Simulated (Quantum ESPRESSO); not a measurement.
## FeP: parallel and opposed starts

Does FeP prefer parallel or opposed moments, or none?

Program: Quantum ESPRESSO 7.5. Level of theory: PBE; plane waves with GBRV 1.5 PBE potentials, no spin-orbit coupling. Results are calculated unless marked as measured.

**What experiment says.**

For FeP, MnP-type orthorhombic, helimagnetic (earlier literature work), “Anisotropic hyperfine interactions in FeP studied by 57Fe Mossbauer spectroscopy and 31P NMR” (2015, arxiv:1509.06953) quotes earlier work: moment (Fe2 moment in the two-site helical model) 0.46 μB [literature value from one of two magnetic models that the neutron data could not …].

Report form: the programs' logs are mostly left out.

## (1) The starting structure

The structure is orthorhombic, space group Pnma (No. 62). Conventional cell: a = 5.187 Å, b = 3.093 Å, c = 5.793 Å, α = 90.00°, β = 90.00°, γ = 90.00°. Fe has 6 P at 2.26 to 2.35 Å nearest. P has 6 Fe at 2.26 to 2.35 Å nearest. Farther neighbours are not listed.

The cell comes from the Crystallography Open Database.

## (2) Run 1, typed as ferro ++++

The signs are those of the starting moments on the seeded atoms, the atoms that are given a moment.

pw.in

```
&CONTROL
  calculation = 'scf'
  prefix = 'pwscf'
  outdir = './tmp'
  pseudo_dir = './pseudo'
  disk_io = 'nowf'
/
&SYSTEM
  ibrav = 0
  celldm(1) = 8
  nat = 8
  ntyp = 2
  ecutwfc = 40
  ecutrho = 280
  nbnd = 60
  occupations = 'smearing'
  smearing = 'fd'
  degauss = 0.00367493
  nspin = 2
  starting_magnetization(1) = 0.175
  starting_magnetization(2) = 0
/
&ELECTRONS
  conv_thr = 1.6d-08
  electron_maxstep = 150
  mixing_beta = 0.3
/
ATOMIC_SPECIES
Fe     55.8450 fe_pbe_v1.5.uspp.F.UPF
P      30.9738 p_pbe_v1.5.uspp.F.UPF
CELL_PARAMETERS alat
   1.2252511760542    0.0000000000000    0.0000000000000
   0.0000000000000    0.7306153629334    0.0000000000000
   0.0000000000000    0.0000000000000    1.3683979299946
ATOMIC_POSITIONS crystal
Fe      0.9950000000    0.7500000000    0.2000000000
Fe      0.0050000000    0.2500000000    0.8000000000
Fe      0.5050000000    0.2500000000    0.7000000000
Fe      0.4950000000    0.7500000000    0.3000000000
P       0.8100000000    0.7500000000    0.5700000000
P       0.1900000000    0.2500000000    0.4300000000
P       0.6900000000    0.2500000000    0.0700000000
P       0.3100000000    0.7500000000    0.9300000000
K_POINTS automatic
6 10 6 0 0 0
```

Started as:

```console
$ OMP_NUM_THREADS=1 mpirun -n 4 pw.x -nk 4 -in pw.in > pw.out
```

Run time: 4.4 min. Hardware: 4 MPI ranks of Arm Neoverse V1, shared host; peak memory 0.86 GiB; 17 min of CPU time.

Spin moment in the atom's sphere by atom:

```
atom  spin moment in the atom's sphere (μB)
 Fe1                                  0.456
 Fe2                                  0.456
 Fe3                                  0.456
 Fe4                                  0.456
  P5                                 -0.025
  P6                                 -0.025
  P7                                 -0.025
  P8                                 -0.025
```

Numbers from this step:

```
smearing term TS       : 0.03185 eV
magnetization          : 1.691 μB
absolute magnetization : 2.098 μB
final state            : ferromagnetic
```

Spin density in the ac plane at fractional y = 0.250, with atoms of Fe and P within 0.2 Å of it.

Ten even steps from '_' (-0.13 × 1e-1 e/Å³) to '@' (8.91 × 1e-1 e/Å³), each cell a mean:
```
____________________________
==::______________________..
@@==________....__________==
**..______..****..______..##
..________..++@@==________..
____________..--::__________
____________________________
____________________________
____________________________
____________________________
____________________________
____________________________
____________________________
____________________________
____________________________
```
Columns run along a (5.2 Å), rows up along c (5.8 Å). Atoms in or near the plane, at fractional coordinates: Fe at (0.00, 0.80), Fe at (0.50, 0.70), P at (0.19, 0.43), P at (0.69, 0.07).

Valence density in the ac plane at fractional y = 0.250, with atoms of Fe and P within 0.2 Å of it. It is the smooth field of the valence electrons, not physical close to the nuclei.

Values in e/Å³, 15 rows by 14 columns, each cell a mean:
```
 1  0  0  0  0  0  0  0  1  1  1  1  1  1
 9  3  1  0  0  0  0  0  1  1  0  1  1  5
22 11  1  0  0  1  2  2  1  0  0  0  2 18
19  7  1  0  0  2 13 19  8  1  0  0  2 13
 3  1  0  0  0  3 17 22 12  1  0  0  1  2
 0  1  1  0  1  1  5  9  4  1  0  0  0  0
 0  1  1  1  1  1  1  1  0  0  0  0  0  0
 0  1  0  0  1  1  0  0  0  0  0  0  0  0
 0  0  1  1  1  1  0  0  0  0  0  0  0  0
 0  1  0  0  1  0  0  0  0  0  0  0  0  0
 0  1  1  0  0  0  0  0  0  0  0  0  0  0
 0  0  0  0  0  0  0  0  0  1  0  0  0  0
 0  0  0  0  0  0  0  0  1  0  0  1  0  0
 0  0  0  0  0  0  0  0  0  1  1  1  1  0
 0  0  0  0  0  0  0  0  1  0  0  1  1  0
```
Columns run along a (5.2 Å), rows up along c (5.8 Å). Atoms in or near the plane, at fractional coordinates: Fe at (0.00, 0.80), Fe at (0.50, 0.70), P at (0.19, 0.43), P at (0.69, 0.07).

## (3) Start 2: antiferro ++−−

Edit pw.in of step 2 so:

```diff
@@ -11,6 +11,6 @@
   nat = 8
-  ntyp = 2
+  ntyp = 3
   ecutwfc = 40
   ecutrho = 280
-  nbnd = 60
+  nbnd = 55
   occupations = 'smearing'
@@ -20,3 +20,4 @@
   starting_magnetization(1) = 0.175
-  starting_magnetization(2) = 0
+  starting_magnetization(2) = -0.175
+  starting_magnetization(3) = 0
 /
@@ -28,3 +29,4 @@
 ATOMIC_SPECIES
-Fe     55.8450 fe_pbe_v1.5.uspp.F.UPF
+Fe1    55.8450 fe_pbe_v1.5.uspp.F.UPF
+Fe2    55.8450 fe_pbe_v1.5.uspp.F.UPF
 P      30.9738 p_pbe_v1.5.uspp.F.UPF
@@ -35,6 +37,6 @@
 ATOMIC_POSITIONS crystal
-Fe      0.9950000000    0.7500000000    0.2000000000
-Fe      0.0050000000    0.2500000000    0.8000000000
-Fe      0.5050000000    0.2500000000    0.7000000000
-Fe      0.4950000000    0.7500000000    0.3000000000
+Fe1     0.9950000000    0.7500000000    0.2000000000
+Fe1     0.0050000000    0.2500000000    0.8000000000
+Fe2     0.5050000000    0.2500000000    0.7000000000
+Fe2     0.4950000000    0.7500000000    0.3000000000
 P       0.8100000000    0.7500000000    0.5700000000
```

It took 4.8 min on 4 MPI ranks; peak memory 1 GiB; 19 min of CPU time.

Spin moment in the atom's sphere by atom:

```
atom  spin moment in the atom's sphere (μB)
 Fe1                                  0.648
 Fe2                                  0.648
 Fe3                                 -0.648
 Fe4                                 -0.648
  P5                                 -0.005
  P6                                 -0.005
  P7                                  0.005
  P8                                  0.005
```

Numbers from this step:

| Property | Result |
| --- | --- |
| smearing term TS | 0.02440 eV |
| magnetization | 0 μB |
| absolute magnetization | 2.906 μB |
| final state | antiferromagnetic |

Spin density in the ac plane at fractional y = 0.250, with atoms of Fe and P within 0.2 Å of it.

Ten even steps from '_' (-1.3 e/Å³) to '@' (1.3 e/Å³), each cell a mean:
```
++++========================
**++++==================++++
@@##++==================++##
%%++++======....--======++##
++++========..__::======++++
==============----==========
============================
============================
============================
============================
============================
============================
============================
============================
============================
```
Columns run along a (5.2 Å), rows up along c (5.8 Å). Atoms in or near the plane, at fractional coordinates: Fe at (0.00, 0.80), Fe at (0.50, 0.70), P at (0.19, 0.43), P at (0.69, 0.07).

Valence density in the ac plane at fractional y = 0.250, with atoms of Fe and P within 0.2 Å of it. It is the smooth field of the valence electrons, not physical close to the nuclei.

Ten steps, logarithmic in the rise over the least value, from '0' (0 e/Å³) to '9' (22 e/Å³), each cell a mean:
```
22100012222222
85211112222236
98311245321259
97311489731148
53212599831124
22222368621111
22222222210001
22222211000001
22332210000001
22222210000000
12221111111000
11110001222111
00000012222221
00000012233221
10000012222221
```
Columns run along a (5.2 Å), rows up along c (5.8 Å). Atoms in or near the plane, at fractional coordinates: Fe at (0.00, 0.80), Fe at (0.50, 0.70), P at (0.19, 0.43), P at (0.69, 0.07).

## (4) Start 3: antiferro +−+−

Edit pw.in of step 3 so:

```diff
@@ -38,4 +38,4 @@
 Fe1     0.9950000000    0.7500000000    0.2000000000
-Fe1     0.0050000000    0.2500000000    0.8000000000
-Fe2     0.5050000000    0.2500000000    0.7000000000
+Fe2     0.0050000000    0.2500000000    0.8000000000
+Fe1     0.5050000000    0.2500000000    0.7000000000
 Fe2     0.4950000000    0.7500000000    0.3000000000
```

Run time: 4 min. Hardware: 4 MPI ranks; peak memory 0.96 GiB; 16 min of CPU time.

Spin moment in the atom's sphere by atom:

```
atom  spin moment in the atom's sphere (μB)
 Fe1                                  0.755
 Fe2                                 -0.755
 Fe3                                  0.755
 Fe4                                 -0.755
  P5                                  0.001
  P6                                 -0.001
  P7                                  0.001
  P8                                 -0.001
```

Numbers from this step:

```
smearing term TS       : 0.01694 eV
magnetization          : 0 μB
absolute magnetization : 3.365 μB
final state            : antiferromagnetic
```

## (5) Run 4, typed as antiferro +−−+

Edit pw.in of step 4 so:

```diff
@@ -39,4 +39,4 @@
 Fe2     0.0050000000    0.2500000000    0.8000000000
-Fe1     0.5050000000    0.2500000000    0.7000000000
-Fe2     0.4950000000    0.7500000000    0.3000000000
+Fe2     0.5050000000    0.2500000000    0.7000000000
+Fe1     0.4950000000    0.7500000000    0.3000000000
 P       0.8100000000    0.7500000000    0.5700000000
```

Elapsed: 4.2 min, on 4 MPI ranks; peak memory 0.95 GiB; 17 min of CPU time.

Read from the output:

| Item | Value |
| --- | --- |
| smearing term TS | 0.01875 eV |
| magnetization | 0 μB |
| absolute magnetization | 2.826 μB |
| final state | antiferromagnetic |
| largest moment | 0.6261 μB |

## (6) Run 5, typed as ferri +++−

Edit pw.in of step 5 so:

```diff
@@ -14,3 +14,3 @@
   ecutrho = 280
-  nbnd = 55
+  nbnd = 57
   occupations = 'smearing'
@@ -38,5 +38,5 @@
 Fe1     0.9950000000    0.7500000000    0.2000000000
-Fe2     0.0050000000    0.2500000000    0.8000000000
-Fe2     0.5050000000    0.2500000000    0.7000000000
-Fe1     0.4950000000    0.7500000000    0.3000000000
+Fe1     0.0050000000    0.2500000000    0.8000000000
+Fe1     0.5050000000    0.2500000000    0.7000000000
+Fe2     0.4950000000    0.7500000000    0.3000000000
 P       0.8100000000    0.7500000000    0.5700000000
```

It took 8.6 min on 4 MPI ranks; peak memory 1 GiB.

Read from the output:

```yaml
smearing_term_ts: 0.02215 eV
magnetization: 0.88 μB
absolute_magnetization: 2.796 μB
final_state: ferrimagnetic
largest_moment: 0.7654 μB
```

## (7) Run 6 (no spin polarisation)

pw.in

```
&CONTROL
  calculation = 'scf'
  prefix = 'pwscf'
  outdir = './tmp'
  pseudo_dir = './pseudo'
  disk_io = 'nowf'
/
&SYSTEM
  ibrav = 0
  celldm(1) = 8
  nat = 8
  ntyp = 2
  ecutwfc = 40
  ecutrho = 280
  nbnd = 55
  occupations = 'smearing'
  smearing = 'fd'
  degauss = 0.00367493
/
&ELECTRONS
  conv_thr = 1.6d-08
  electron_maxstep = 150
  mixing_beta = 0.3
/
ATOMIC_SPECIES
Fe     55.8450 fe_pbe_v1.5.uspp.F.UPF
P      30.9738 p_pbe_v1.5.uspp.F.UPF
CELL_PARAMETERS alat
   1.2252511760542    0.0000000000000    0.0000000000000
   0.0000000000000    0.7306153629334    0.0000000000000
   0.0000000000000    0.0000000000000    1.3683979299946
ATOMIC_POSITIONS crystal
Fe      0.9950000000    0.7500000000    0.2000000000
Fe      0.0050000000    0.2500000000    0.8000000000
Fe      0.5050000000    0.2500000000    0.7000000000
Fe      0.4950000000    0.7500000000    0.3000000000
P       0.8100000000    0.7500000000    0.5700000000
P       0.1900000000    0.2500000000    0.4300000000
P       0.6900000000    0.2500000000    0.0700000000
P       0.3100000000    0.7500000000    0.9300000000
K_POINTS automatic
6 10 6 0 0 0
```

Wall time 95 s (4 MPI ranks); peak memory 0.66 GiB; 6.3 min of CPU time.

Read from the output:

| Quantity | Value |
| --- | --- |
| smearing term TS | 0.06905 eV |
| final state | non-magnetic (no spin polarisation) |

## (8) The states side by side

An order is kept where moments of 0.15 μB or more survive with the typed signs; meshes match where a doubled cell samples the same k points as the first cell.

Ferrimagnetic means that a moment over 0.15 μB on a transition or rare-earth metal, induced ones included, opposes the net moment. Orders:

```
               start        final state  typed order kept  energy over the lowest (meV a seeded atom)  largest site moment (μB)  net moment (μB a cell of the first run)  mesh matched  CPU time (s)
          ferro ++++      ferromagnetic               yes                                       19.91                    0.4557                                    1.691           yes          1046
      antiferro ++--  antiferromagnetic               yes                                       7.711                    0.6482                                        0           yes          1157
      antiferro +-+-  antiferromagnetic               yes                                           0                    0.7549                                        0           yes         969.6
      antiferro +--+  antiferromagnetic               yes                                       4.664                    0.6261                                        0           yes          1016
          ferri +++-      ferrimagnetic               yes                                       8.195                    0.7654                                   0.8796           yes          2052
no spin polarisation       non-magnetic                 -                                       43.21                         0                                        0           yes         379.1
```

## (9) Summary of results

| Quantity | Value |
| --- | --- |
| lowest state found | antiferromagnetic (from antiferro +-+-) |
| largest site moment | 0.755 μB |
| next state with moments | antiferromagnetic, 4.66 meV a seeded atom higher |
| state without moments | 43.2 meV a seeded atom higher |

In words: Only these 6 starts were compared; other wavevectors, canted and longer-period orders were not. A computed site moment is spin alone and hangs on the region that is counted: the program's spheres do not touch and miss the tail of the moment. Measured moments hold any orbital part as well, and belong to the order of the sample, which need not be the order of this run.

Computed beside measured:

```
        quantity  measured   in the sphere
moment (Fe) (μB)      0.46  0.75 (+64.1 %)
```

Measured values from arxiv:1509.06953 (2015).

How well it matches: The moment is off by +64.1 %. No cell relaxation is part of this session.

[Logs and program files are shortened in this print: banners, set-up blocks, solver, clock and traceback lines can be left out without a mark of their own.]

[Logs are printed without paths, hosts, clocks, repeated set-up lines and the standing remarks that a program may print on its own settings, such as how far it seeks lower states.]

[Hosts, paths, dates, database ids (printed as entryN), source tags and the programs' standing remarks are cut or masked in the printed files.]

[Where a cell is said to come from a database of computed structures, the database is the Materials Project.]
